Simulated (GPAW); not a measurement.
# Energy-loss spectra of TiB at finite momentum

What would EELS show for TiB at finite q? The cell comes from an older database entry, whose edges can differ from later determinations, mostly by under a per cent.

Program: GPAW 26.7.0. Level of theory: DFT, PBE, plane-wave PAW (GPAW data sets), scalar-relativistic, RPA, finite momentum transfer. Results are calculated unless marked as measured.

Most raw output is cut from this account.

The database entry behind the starting cell is an old determination (1949), so it need not match the best structure at ambient conditions.

### Step 1. Set-up

It takes space group F-43m (No. 216, cubic). Conventional cell: a = 4.202 Å, b = 4.202 Å, c = 4.202 Å, α = 90.00°, β = 90.00°, γ = 90.00°. Nearest to Ti lie 4 B at 1.82 Å. Nearest to B lie 4 Ti at 1.82 Å. Farther neighbours are not listed.

As a file:

```cif
data_structure
_symmetry_space_group_name_H-M 'P 1'
_symmetry_Int_Tables_number 1
_cell_length_a 2.9713
_cell_length_b 2.9713
_cell_length_c 2.9713
_cell_angle_alpha 60.000
_cell_angle_beta 60.000
_cell_angle_gamma 60.000
_cell_volume 18.55
loop_
_atom_site_label
_atom_site_type_symbol
_atom_site_fract_x
_atom_site_fract_y
_atom_site_fract_z
_atom_site_occupancy
Ti1 Ti 0.75000 0.75000 0.75000 1
B2 B 0.00000 0.00000 0.00000 1
```

### Step 2. Ground state

The self-consistent density comes first; it also tells whether there is a gap, which decides the occupations and the need for a Drude term.

This step: DFT, PBE, plane-wave PAW (GPAW data sets), scalar-relativistic, ground state (GPAW 26.7.0).

gs.py

```python
from ase import Atoms
from ase.dft.bandgap import bandgap
from gpaw import GPAW, PW, FermiDirac

atoms = Atoms(['Ti', 'B'],
              cell=[[0.00000000, 2.10100000, 2.10100000],
                    [2.10100000, 0.00000000, 2.10100000],
                    [2.10100000, 2.10100000, 0.00000000]],
              scaled_positions=[[0.75000000, 0.75000000, 0.75000000],
                                [0.00000000, 0.00000000, 0.00000000]],
              pbc=[True, True, True])
atoms.calc = GPAW(mode=PW(400), xc='PBE', kpts={'size': (9, 9, 9), 'gamma': True},
                  occupations=FermiDirac(0.05), maxiter=150, txt='gs.txt')
print('energy (eV)', atoms.get_potential_energy())
print('Fermi level (eV)', atoms.calc.get_fermi_level())
print('valence electrons', atoms.calc.get_number_of_electrons())
print('gap (eV)', bandgap(atoms.calc, output=None)[0])
print('direct gap (eV)', bandgap(atoms.calc, direct=True, output=None)[0])
atoms.calc.write('gs.gpw')
```

On the command line:

```
$ OMP_NUM_THREADS=1 python gs.py
```

It took 4.2 s on 1 thread of Arm Neoverse V2, shared host; peak memory 0.13 GiB.

Read-outs, printed or worked out from the files:

| Property | Result |
| --- | --- |
| energy | -8.723 eV |
| Fermi energy | 10.55 eV |
| electrons | 15 |

There are states at the Fermi level within the smearing, so the occupations stay smeared.

### Step 3. Bands for the response

At the fixed density, many empty bands are solved on the mesh of the response, since the spectrum sums over them.

This step: DFT, PBE, plane-wave PAW (GPAW data sets), scalar-relativistic, bands at fixed density (GPAW 26.7.0).

nscf.py

```python
from ase.dft.bandgap import bandgap
from gpaw import GPAW, FermiDirac

calc = GPAW('gs.gpw').fixed_density(kpts={'size': (24, 24, 24), 'gamma': True}, nbands=28, convergence={'bands': 22},
                                    occupations=FermiDirac(0.05), txt='nscf.txt')
print('gap (eV)', bandgap(calc, output=None)[0])
print('direct gap (eV)', bandgap(calc, direct=True, output=None)[0])
calc.write('full.gpw', mode='all')
```

On the command line:

```
$ OMP_NUM_THREADS=1 python nscf.py
```

The job ended after 45 s (1 thread; peak memory 0.24 GiB).

### Step 4. Loss at finite momentum

The inverse dielectric function at finite momentum is what electrons and inelastic X-rays measure.

This step: DFT, PBE, plane-wave PAW (GPAW data sets), scalar-relativistic, RPA, finite momentum transfer (GPAW 26.7.0).

eels.py

```python
import numpy as np
from gpaw.response.df import DielectricFunction

df = DielectricFunction('full.gpw', frequencies={'type': 'nonlinear', 'domega0': 0.03, 'omega2': 8},
                        ecut=50,
                        eta=0.1,
                        nbands=22,
                        txt='df.txt')
for i, q_c in enumerate([[0.0833333333, 0.0833333333, 0.0000000000], [0.2500000000, 0.2500000000, 0.0000000000], [0.5000000000, 0.5000000000, 0.0000000000]]):
    df.get_eels_spectrum(xc='RPA', q_c=np.array(q_c), filename=f'eels_{i}.csv')
```

On the command line:

```
$ OMP_NUM_THREADS=1 python eels.py
```

It took 40 s on 1 thread; peak memory 0.24 GiB.

Read-outs, printed or worked out from the files:

* centre of weight of the strongest loss peak in the window: 24.08 eV

The loss function −Im 1/ε(q,E) has structure finer than the step of the table below, so its rows give means over 1 eV, whole bins alone (the curve runs from 0 to 29.9 eV). Peaks (eV: height): q = 0.25 Å⁻¹ 13.1: 0.842, 19.7: 1.74, 24.2: 2.87; q = 0.75 Å⁻¹ 13.5: 0.724, 19.6: 1.35, 24.8: 1.62; q = 1.50 Å⁻¹ 17.5: 0.683, 20.1: 0.804, 23.6: 1.01, 26.1: 0.923.

The momentum lies along (0.00, 0.00, 1.00). Loss function −Im 1/ε(q,E) against energy loss; means over each step:

| energy loss (eV) | q = 0.25 Å⁻¹ | q = 0.75 Å⁻¹ | q = 1.50 Å⁻¹ |
| --- | --- | --- | --- |
| 1 | 0.0132 | 0.0147 | 0.0141 |
| 2 | 0.0492 | 0.0325 | 0.0303 |
| 3 | 0.0777 | 0.0557 | 0.0522 |
| 4 | 0.0990 | 0.0887 | 0.0844 |
| 5 | 0.0914 | 0.0966 | 0.115 |
| 6 | 0.102 | 0.111 | 0.156 |
| 7 | 0.120 | 0.102 | 0.122 |
| 8 | 0.195 | 0.178 | 0.165 |
| 9 | 0.181 | 0.192 | 0.160 |
| 10 | 0.250 | 0.249 | 0.167 |
| 11 | 0.311 | 0.264 | 0.166 |
| 12 | 0.431 | 0.308 | 0.228 |
| 13 | 0.720 | 0.524 | 0.274 |
| 14 | 0.407 | 0.544 | 0.316 |
| 15 | 0.384 | 0.407 | 0.445 |
| 16 | 0.425 | 0.489 | 0.480 |
| 17 | 0.652 | 0.707 | 0.608 |
| 18 | 0.958 | 1.01 | 0.658 |
| 19 | 1.40 | 1.26 | 0.531 |
| 20 | 1.38 | 1.14 | 0.697 |
| 21 | 0.893 | 0.845 | 0.506 |
| 22 | 1.06 | 0.888 | 0.719 |
| 23 | 1.60 | 1.17 | 0.910 |
| 24 | 2.50 | 1.52 | 0.928 |
| 25 | 1.69 | 1.55 | 0.713 |
| 26 | 1.37 | 1.38 | 0.871 |
| 27 | 1.19 | 1.06 | 0.658 |
| 28 | 0.933 | 0.762 | 0.481 |
| 29 | 0.685 | 0.670 | 0.407 |

### Step 5. Loss with ALDA

The adiabatic LDA kernel adds short-range exchange and correlation to the response; in crystals it binds no excitons.

This step: DFT, PBE, plane-wave PAW (GPAW data sets), scalar-relativistic, linear-response TDDFT with the ALDA kernel, finite momentum transfer (GPAW 26.7.0).

eels.py

```python
import numpy as np
from gpaw.response.df import DielectricFunction

df = DielectricFunction('full.gpw', frequencies={'type': 'nonlinear', 'domega0': 0.03, 'omega2': 8},
                        ecut=50,
                        eta=0.1,
                        nbands=22,
                        txt='df.txt')
for i, q_c in enumerate([[0.2500000000, 0.0000000000, 0.0000000000], [0.5000000000, 0.0000000000, 0.0000000000]]):
    df.get_eels_spectrum(xc='ALDA', q_c=np.array(q_c), filename=f'eels_{i}.csv')
```

On the command line:

```
$ OMP_NUM_THREADS=1 python eels.py
```

Wall time 32 s (1 thread); peak memory 0.32 GiB.

Read-outs, printed or worked out from the files:

| Property | Result |
| --- | --- |
| centre of weight of the strongest loss peak in the window | 24.25 eV |

The loss function −Im 1/ε(q,E) has structure finer than the step of the table below, so its rows give means over 1 eV, whole bins alone (the curve runs from 0 to 29.9 eV). Peaks (eV: height): q = 0.65 Å⁻¹ 13.7: 0.716, 19.9: 1.14, 24.3: 2.24; q = 1.29 Å⁻¹ 15.4: 0.610, 23.0: 1.19, 25.6: 1.27.

The momentum lies along (-0.58, 0.58, 0.58). The loss function −Im 1/ε(q,E) by energy loss; means over each step:

| energy loss (eV) | q = 0.65 Å⁻¹ | q = 1.29 Å⁻¹ |
| --- | --- | --- |
| 1 | 0.0151 | 0.0196 |
| 2 | 0.0432 | 0.0488 |
| 3 | 0.0771 | 0.0762 |
| 4 | 0.103 | 0.157 |
| 5 | 0.108 | 0.196 |
| 6 | 0.136 | 0.181 |
| 7 | 0.124 | 0.177 |
| 8 | 0.170 | 0.213 |
| 9 | 0.212 | 0.190 |
| 10 | 0.289 | 0.203 |
| 11 | 0.281 | 0.248 |
| 12 | 0.359 | 0.350 |
| 13 | 0.556 | 0.438 |
| 14 | 0.653 | 0.451 |
| 15 | 0.464 | 0.570 |
| 16 | 0.463 | 0.546 |
| 17 | 0.664 | 0.473 |
| 18 | 0.815 | 0.467 |
| 19 | 1.06 | 0.691 |
| 20 | 1.04 | 0.676 |
| 21 | 0.824 | 0.690 |
| 22 | 1.07 | 0.813 |
| 23 | 1.42 | 1.14 |
| 24 | 2.02 | 0.910 |
| 25 | 1.78 | 1.11 |
| 26 | 1.19 | 1.10 |
| 27 | 0.909 | 0.761 |
| 28 | 0.781 | 0.613 |
| 29 | 0.684 | 0.651 |

### Step 6. What came out

```yaml
centre_of_weight_of_the_strongest_loss_peak_in_the_window: 24.1 eV
centre_of_weight_of_the_strongest_loss_peak_in_the_window: 24.2 eV
```

What this shows: At q = 0.25 Å⁻¹ the loss function has distinct maxima near 13.1 eV, 19.7 eV and 24.2 eV. Heights and fine structure depend on the k-mesh and the broadening typed. The window ends at 30 eV, and stronger loss can lie above it. 

[Machine, clock and banner lines and Python warnings are left out of the logs.]

[Logs are printed without paths, hosts, clocks, repeated set-up lines and the standing remarks that a program may print on its own settings, such as how far it seeks lower states.]

[Hosts, paths, dates, database ids (printed as entryN), source tags and the programs' standing remarks are cut or masked in the printed files.]
